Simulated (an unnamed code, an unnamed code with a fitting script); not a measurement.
An input for the unnamed code (WO3 (Pmma)):

```yaml
crystal:
  lattice:
    - [7.4785807639, 0.0, 0.0]
    - [0.0, 3.7553680254, 0.0]
    - [0.0, 0.0, 3.8643468252]
  atoms:
    - { symbol: W, position: [0.75, 0.0, 0.0620357263] }
    - { symbol: W, position: [0.25, 0.0, 0.9379642737] }
    - { symbol: O, position: [0.25, 0.5, -0.0136314286] }
    - { symbol: O, position: [0.75, 0.5, 1.0136314286] }
    - { symbol: O, position: [0.75, 0.0, 0.5179919031] }
    - { symbol: O, position: [0.25, 0.0, 0.4820080969] }
    - { symbol: O, position: [0.5, 0.0, 0.0] }
    - { symbol: O, position: [0.0, 0.0, 0.0] }
kpoints:
  mp_grid: { grid: [2, 3, 3] }
hamiltonian:
  xc: lda
  pseudopotentials: { kind: paw, source: dft, frozen_core: stored }
scf:
  occupations: { method: fixed }
  lower_state_search: "off"
  convergence: { dr2_threshold: 1.0e-09 }
output:
  embedding: [{ level: hf }]
basis:
  ecutwfc: 1000
```

```sh
dft run input.yaml --threads 8 --pin off --max-ram 18432MiB --backend cpu --events-out ev --progress --plain --runs-dir out
```

Estimate wall time and host memory on 8 threads of Arm Neoverse V2, shared host.

It took 59 s; on shared hardware allow 29 s to 2 min. Peak host memory was 1.0 GiB.

[Paths, hosts, dates, memory and timing lines, banners, echoed tables and standing remarks are left out of the program output.]

[Logs are printed without paths, hosts, clocks, repeated set-up lines and the standing remarks that a program may print on its own settings, such as how far it seeks lower states.]

[Runs of the session that timed out or met a known fault of the program may be left out.]

[Hosts, paths, dates, database ids (printed as entryN), source tags and the programs' standing remarks are cut or masked in the printed files.]
